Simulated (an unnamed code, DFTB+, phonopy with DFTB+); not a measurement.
## SrO (P6_3/mmc): cheap methods against DFT phonons

Wanted: phonons of SrO (P6_3/mmc) from tight binding beside DFT, with their cost.

Method: DFT LDA, scalar-relativistic, plane waves, PAW (first level), in the unnamed code.

### Step 1. Starting point

Symmetry: P6_3/mmc, No. 194, hexagonal system. The conventional cell has a = 3.553 Å, b = 3.553 Å, c = 6.217 Å, α = 90.00°, β = 90.00°, γ = 120.00°. Nearest to Sr lie 6 O at 2.57 Å. Nearest to O lie 6 Sr at 2.57 Å. Farther neighbours and most contacts between anions are not listed.

### Step 2. A first look

A cheap run with smearing and empty bands tells whether the crystal has a gap, which sets the smearing width and the k meshes later on.

Contents of input.yaml:

```yaml
crystal:
  lattice:
    - [3.55328809, 0.0, 0.0]
    - [-1.77664405, 3.07723775, 0.0]
    - [0.0, 0.0, 6.21730398]
  atoms:
    - { symbol: Sr, position: [0.33333333, 0.66666667, 0.25] }
    - { symbol: Sr, position: [0.66666667, 0.33333333, 0.75] }
    - { symbol: O, position: [0.0, 0.0, 0.0] }
    - { symbol: O, position: [0.0, 0.0, 0.5] }
kpoints:
  mp_grid: { grid: [6, 6, 4] }
hamiltonian:
  xc: lda
scf:
  occupations: { method: gaussian, width: 0.1 }
output:
  forces: true
  stress: true
  eigenvalues: true
```

Command:

```sh
$ dft run input.yaml --threads 2 --pin off --max-ram 5120MiB --backend cpu --events-out ev --progress --plain --runs-dir out
```

Numbers of over 12 decimals in the logs are rounded to 6 here.

Output:

```text
Engine: dft, x86_64-unknown-linux-gnu
Pseudopotentials: kind: paw
Pseudopotential: Sr, paw, valence charge 10, recommended cutoff 420 eV (normal), Sr.paw
Pseudopotential: O, paw, valence charge 6, recommended cutoff 420 eV (normal), O.paw
Functional definition: SPW92
  exchange = slater_x
  correlation = pw_c
Crystal: 4 atoms, lattice volume = 67.982 Å³
Basis set: ecut = 420 eV, 1299 PW (Γ)
Bands: 20, of which v1, the nominal top of the filled ones, is band 16 counted from 1 (15 counted from 0)
Symmetry: 24 space group operations
Space group: P63/mmc (ITA 194), of the structure as read, at distance tolerance 4.1e-5 Å
k-points: 21 of 144
Non-local potential: Sr, projectors of the file, l = 0: 3, l = 1: 2, l = 2: 2
Non-local potential: O, projectors of the file, l = 0: 2, l = 1: 2, l = 2: 1
PAW form: soft (Blöchl's): semilocal exchange-correlation on the pseudo side does not see the compensation charge
[...]
E_smearing   = -0.000000  (= −TS)
  E_closure    = 0.000000  (closes the sum)
  Σ components = -8005.275293   (vs F -8005.275293, Δ=0.00e0)
--- Forces (eV/Å), atoms counted from 1 ---
  atom   1  Sr     0.00000000     0.00000000     0.00000000
  atom   2  Sr    -0.00000000     0.00000000     0.00000000
  atom   3  O     -0.00000000     0.00000000     0.00000000
  atom   4  O     -0.00000000    -0.00000000     0.00000000
  max |Σ_I F_I| component: 4.63e-18 eV/Å
--- Stress (GPa, compression-positive) ---
       -5.315405       0.000000       0.000000
        0.000000      -5.315405       0.000000
        0.000000       0.000000      -6.251117
  P = ⅓ Tr σ = -5.6273 GPa (-56.273 kbar)
--- Band table (eV; the first three rows and the last of 21) ---
  k-point 0: bands = [... 12 lower, 7.0444, 7.2851, 7.2851, 8.0697, 10.9380, 12.9370, 13.1156, 14.2106]
  k-point 1: bands = [... 12 lower, 7.0659, 7.2349, 7.2349, 7.4596, 11.5208, 12.9343, 13.3573, 14.4950]
  k-point 2: bands = [... 12 lower, 7.1361, 7.1361, 7.1361, 7.1361, 12.5615, 12.5615, 13.9378, 13.9378]
  k-point 20: bands = [... 12 lower, 6.9425, 6.9425, 7.3859, 7.3859, 12.9561, 12.9561, 14.7283, 14.7283]
[key lines of the parts left out:]
SCF converged after 6 iterations
Free energy (F): -8005.275293 eV
Fermi energy:    9.503878 eV
```

Run time: 0.5 s. Hardware: 2 threads of Intel Xeon Platinum 8488C (Sapphire Rapids), shared host; peak memory 0.36 GiB.

Numbers from this step:

```yaml
pressure: -5.627 GPa
gap_on_the_k_mesh: 2.868 eV
volume_per_atom: 17.00 Å³
```

A gap of 2.9 eV opens on this mesh, so the crystal is taken as an insulator; the start stands at -5.6 GPa.

### Step 3. Relaxing the cell and atoms

Harmonic phonons need atoms free of forces, and the cell at zero pressure is wanted, so the reference level first brings cell and atoms to rest.

input.yaml, the sections that differ from step 2:

```yaml
scf:
  occupations: { method: gaussian, width: 0.02 }
output:
  forces: true
  stress: true
  eigenvalues: true
  write_density: true
  write_potential: true
  elf: true
  volumetric_format: npy
relax:
  adjacent_minimum: "off"
  f_tol: 0.005
  max_steps: 80
  cell: { stress_tol: 0.05 }
# crystal, kpoints, hamiltonian: as in step 2
```

Output:

```text
[...]
Crystal: 4 atoms, lattice volume = 67.982 Å³
Basis set: ecut = 420 eV, 1299 PW (Γ)
Bands: 20, of which v1, the nominal top of the filled ones, is band 16 counted from 1 (15 counted from 0)
Symmetry: 24 space group operations
[...]
k-points: 21 of 144
[...]
SCF iter   1: F=—  HF=-8005.306633 eV  |F-HF|=—  |Δ(HF+E_count)|=         —  Δρ=1.45e-2  dr2=1.45e-1  ethr=1.77e-3  ⟨swp⟩=9.4  Hψ=2785  notcnv=0
[...]
SCF iter   6: F=-8005.275293 eV  HF=-8005.275293 eV  |F-HF|=4.69e-9  |Δ(HF+E_count)|=   7.06e-7  Δρ=9.99e-6  dr2=4.20e-8  ethr=3.13e-10  ⟨swp⟩=9.0  Hψ=3379  notcnv=0
SCF 1 converged in 6 iterations: F = -8005.275293 eV  dr2 = 4.20e-8
[...]
relax step   1: F+E_penalty+E_count = -8005.27529271 eV  Δ(F+E_penalty+E_count) = +0.000e0 eV  max|allowed force component| = 9.252e-18 eV/Å  Δτ_max = 0.0000 Å  P = -5.627 GPa  Ω = 67.982 Å³  (6 SCF iters, dr2 threshold 1.00e-7 eV, accepted)
[...]
relax step   2: F+E_penalty+E_count = -8005.27170582 eV  Δ(F+E_penalty+E_count) = +3.587e-3 eV  max|allowed force component| = 3.469e-17 eV/Å  Δτ_max = 0.0000 Å  P = +8.302 GPa  Ω = 59.641 Å³  energy of the carried Pulay correction = +2.787e-2 eV  (6 SCF iters, dr2 threshold 4.00e-7 eV, rejected (line search))
[...]
relax step   4: F+E_penalty+E_count = -8005.35445386 eV  Δ(F+E_penalty+E_count) = +5.759e-3 eV  max|allowed force component| = 1.619e-17 eV/Å  Δτ_max = 0.0000 Å  P = +0.454 GPa  Ω = 63.756 Å³  energy of the carried Pulay correction = +1.375e-2 eV  (5 SCF iters, dr2 threshold 4.00e-7 eV, rejected (line search))
[...]
relax step   6: F+E_penalty+E_count = -8005.36374490 eV  Δ(F+E_penalty+E_count) = -1.830e-5 eV  max|allowed force component| = 2.544e-17 eV/Å  Δτ_max = 0.0000 Å  P = +0.000 GPa  Ω = 63.908 Å³  energy of the carried Pulay correction = +1.316e-2 eV  (4 SCF iters, dr2 threshold 8.37e-9 eV, accepted)
[...]
relax step   8: F+E_penalty+E_count = -8005.35461642 eV  Δ(F+E_penalty+E_count) = -6.337e-4 eV  max|allowed force component| = 1.735e-17 eV/Å  Δτ_max = 0.0000 Å  P = -0.007 GPa  Ω = 63.754 Å³  energy of the carried Pulay correction = +5.076e-4 eV  (4 SCF iters, dr2 threshold 1.71e-7 eV, accepted)
[...]
relax step   9: F+E_penalty+E_count = -8005.35400074 eV  Δ(F+E_penalty+E_count) = +6.157e-4 eV  max|allowed force component| = 2.082e-17 eV/Å  Δτ_max = 0.0000 Å  P = -0.015 GPa  Ω = 63.754 Å³  stress off target by 1.57e-2 GPa  SCF on the basis re-selected at this cell (its energy is not comparable with the rows above)  (6 SCF iters)
[...]
SCF converged after 6 iterations
Free energy (F): -8005.354001 eV
[...]
Internal energy: -8005.354001 eV  (E = F + TS)
E sigma→0 (E₀):  -8005.354001 eV
Fermi energy:    10.310763 eV
[...]
--- Stress (GPa, compression-positive) ---
       -0.015743       0.000000      -0.000000
       -0.000000      -0.015743      -0.000000
       -0.000000      -0.000000      -0.014615
  P = ⅓ Tr σ = -0.0154 GPa (-0.154 kbar)
--- Band table (eV; the first three rows and the last of 21) ---
  k-point 0: bands = [... 12 lower, 7.7098, 7.9525, 7.9525, 8.8420, 12.0798, 13.8590, 13.9375, 15.1198]
  k-point 1: bands = [... 12 lower, 7.7299, 7.9005, 7.9005, 8.2088, 12.6617, 13.8843, 14.2218, 15.4319]
  k-point 2: bands = [... 12 lower, 7.7985, 7.7985, 7.7985, 7.7985, 13.6417, 13.6417, 14.9615, 14.9615]
  k-point 20: bands = [... 12 lower, 7.6392, 7.6392, 8.2087, 8.2087, 13.9056, 13.9056, 15.7107, 15.7107]
--- Relaxed structure (7 steps of the walk, 5 accepted, 2 SCFs on fresh bases) ---
  F+E_penalty+E_count = -8005.35400074 eV   max|allowed force component| = 2.082e-17 eV/Å   (the final SCF, on the basis selected at the relaxed cell)
  cell:  # Å, volume = 63.7540 Å³
    - [3.477852, 2.8254661165759415e-9, 0.0]
    - [-1.738926, 3.011908, 0.0]
    - [0.0, 0.0, 6.086318]
  atoms:
    - { symbol: Sr, position: [0.333333, 0.666667, 0.250000] }
    - { symbol: Sr, position: [0.666667, 0.333333, 0.750000] }
    - { symbol: O, position: [0, 0, 0.0] }
    - { symbol: O, position: [0, 0, 0.500000] }
```

Elapsed: 4.3 s, on 2 threads; peak memory 0.4 GiB.

The steps of the relaxation:

| step | energy less that of the first step (eV) | largest force component (eV/Å) | pressure (GPa) | volume (Å³) |
| --- | --- | --- | --- | --- |
| 1 | 0.0000 | 0.0000 | -5.63 | 67.98 |
| 2 | 0.0036 | 0.0000 | 8.30 | 59.64 |
| 3 | -0.0849 | 0.0000 | -0.61 | 64.23 |
| 4 | -0.0792 | 0.0000 | 0.45 | 63.76 |
| 5 | -0.0884 | 0.0000 | -0.01 | 63.91 |
| 6 | -0.0885 | 0.0000 | 0.00 | 63.91 |
| 7* | -0.0787 | 0.0000 | -0.25 | 63.91 |
| 8 | -0.0793 | 0.0000 | -0.01 | 63.75 |
| 9* | -0.0787 | 0.0000 | -0.02 | 63.75 |

Relaxation steps marked * repeat the geometry before them on a plane-wave basis chosen anew for their cell, so energy and pressure can jump there. Relaxation steps 2, 4 were tried and not accepted.

Forces are held to the 24 operations that the run works with; a distortion that breaks them can't arise in this run.

| conventional cell, symmetrised | before | after | change |
| --- | --- | --- | --- |
| a (Å) | 3.553 | 3.478 | -2.1 % |
| b (Å) | 3.553 | 3.478 | -2.1 % |
| c (Å) | 6.217 | 6.086 | -2.1 % |
| volume (Å³/atom) | 17.00 | 15.94 | -6.2 % |

The relaxed structure:

```xyz
4
Lattice="3.4779 0.0000 0.0000 -1.7389 3.0119 0.0000 0.0000 0.0000 6.0863" Properties=species:S:1:pos:R:3 pbc="T T T"
Sr    0.0000    2.0079    1.5216
Sr    1.7389    1.0040    4.5647
O     0.0000    0.0000    0.0000
O     0.0000    0.0000    3.0432
```

Numbers from this step:

- pressure: -0.01537 GPa
- gap on the k-mesh: 2.938 eV
- volume per atom: 15.94 Å³

### Step 4. Tight relaxation

Linear response wants forces and stress near zero, so the relaxation is tightened. Mesh or smearing change with it, which can move the cell a little.

Contents of input.yaml:

```yaml
crystal:
  lattice:
    - [3.4778523385, 2.8e-09, 0.0]
    - [-1.7389261717, 3.0119084743, 0.0]
    - [0.0, 0.0, 6.0863176599]
  atoms:
    - { symbol: Sr, position: [0.3333333333, 0.6666666667, 0.25] }
    - { symbol: Sr, position: [0.6666666667, 0.3333333333, 0.75] }
    - { symbol: O, position: [0.0, 0.0, 0.0] }
    - { symbol: O, position: [0.0, 0.0, 0.5] }
kpoints:
  mp_grid: { grid: [6, 6, 4] }
hamiltonian:
  xc: lda
scf:
  occupations: { method: fixed }
output:
  forces: true
  stress: true
  eigenvalues: true
relax:
  adjacent_minimum: "off"
  f_tol: 0.001
  max_steps: 60
  cell: { stress_tol: 0.01 }
```

Output:

```text
[...]
Crystal: 4 atoms, lattice volume = 63.754 Å³
Basis set: ecut = 420 eV, 1275 PW (Γ)
Bands: 20, of which v1, the nominal top of the filled ones, is band 16 counted from 1 (15 counted from 0)
Symmetry: 24 space group operations
[...]
k-points: 21 of 144
[...]
SCF iter   1: F=—  HF=-8005.383735 eV  |F-HF|=—  |Δ(HF+E_count)|=         —  Δρ=1.46e-2  dr2=1.35e-1  ethr=1.77e-3  ⟨swp⟩=6.1  Hψ=2273  notcnv=0  defer=20
[...]
SCF iter   6: F=-8005.354001 eV  HF=-8005.354001 eV  |F-HF|=1.64e-8  |Δ(HF+E_count)|=   7.53e-7  Δρ=8.35e-6  dr2=3.04e-8  ethr=3.13e-10  ⟨swp⟩=8.0  Hψ=2896  notcnv=0
SCF 1 converged in 6 iterations: F = -8005.354001 eV  dr2 = 3.04e-8
[...]
relax step   1: F+E_penalty+E_count = -8005.35400074 eV  Δ(F+E_penalty+E_count) = +0.000e0 eV  max|allowed force component| = 2.660e-17 eV/Å  Δτ_max = 0.0000 Å  P = -0.016 GPa  Ω = 63.754 Å³  (6 SCF iters, dr2 threshold 1.00e-7 eV, accepted)
[...]
relax step   2: F+E_penalty+E_count = -8005.35406162 eV  Δ(F+E_penalty+E_count) = -6.088e-5 eV  max|allowed force component| = 5.551e-17 eV/Å  Δτ_max = 0.0000 Å  P = +0.014 GPa  Ω = 63.736 Å³  energy of the carried Pulay correction = +6.086e-5 eV  (4 SCF iters, dr2 threshold 6.36e-10 eV, accepted)
[...]
relax step   4: F+E_penalty+E_count = -8005.35400929 eV  Δ(F+E_penalty+E_count) = +2.392e-5 eV  max|allowed force component| = 7.633e-17 eV/Å  Δτ_max = 0.0000 Å  P = -0.000 GPa  Ω = 63.744 Å³  stress off target by 2.45e-3 GPa  SCF on the basis re-selected at this cell (its energy is not comparable with the rows above)  (5 SCF iters)
[...]
SCF converged after 5 iterations
Free energy (F): -8005.354009 eV
[...]
Internal energy: -8005.354009 eV  (E = F + TS)
E sigma→0 (E₀):  -8005.354009 eV
Fermi energy:    8.843920 eV
[...]
--- Stress (GPa, compression-positive) ---
       -0.001336      -0.000000      -0.000000
       -0.000000      -0.001336       0.000000
       -0.000000       0.000000       0.002448
  P = ⅓ Tr σ = -0.0001 GPa (-0.001 kbar)
--- Band table (eV; the first three rows and the last of 21) ---
  k-point 0: bands = [... 12 lower, 7.7114, 7.9542, 7.9542, 8.8439, 12.0826, 13.8613, 13.9394, 15.1220]
  k-point 1: bands = [... 12 lower, 7.7315, 7.9021, 7.9021, 8.2107, 12.6645, 13.8866, 14.2239, 15.4342]
  k-point 2: bands = [... 12 lower, 7.8001, 7.8001, 7.8001, 7.8001, 13.6443, 13.6443, 14.9640, 14.9640]
  k-point 20: bands = [... 12 lower, 7.6409, 7.6409, 8.2107, 8.2107, 13.9079, 13.9079, 15.7130, 15.7130]
--- Relaxed structure (3 steps of the walk, 3 accepted, 1 SCFs on fresh bases) ---
[...]
cell:  # Å, volume = 63.7444 Å³
    - [3.477678, 2.8143672149114612e-9, 0]
    - [-1.738839, 3.011758, 0]
    - [0, 0, 6.086010]
  atoms:
    - { symbol: Sr, position: [0.333333, 0.666667, 0.25] }
    - { symbol: Sr, position: [0.666667, 0.333333, 0.750000] }
    - { symbol: O, position: [0, 0, 0] }
    - { symbol: O, position: [0, 0, 0.5] }
```

The job ended after 2.6 s (2 threads; peak memory 0.37 GiB; 4 s of CPU time).

Little changed from the start: no atom moved by 0.005 Å and no cell edge by 0.1 %.

Worked out from the results:

- pressure: -7.42e-5 GPa

The pressure is down to 7.4e-5 GPa, small enough for phonons.

[end of part 1 of 3]

[Host names and launcher messages were left out of these logs when they were recorded.]

[Logs are printed without paths, hosts, clocks, repeated set-up lines and the standing remarks that a program may print on its own settings, such as how far it seeks lower states.]

[Hosts, paths, dates, database ids (printed as entryN), source tags and the programs' standing remarks are cut or masked in the printed files.]
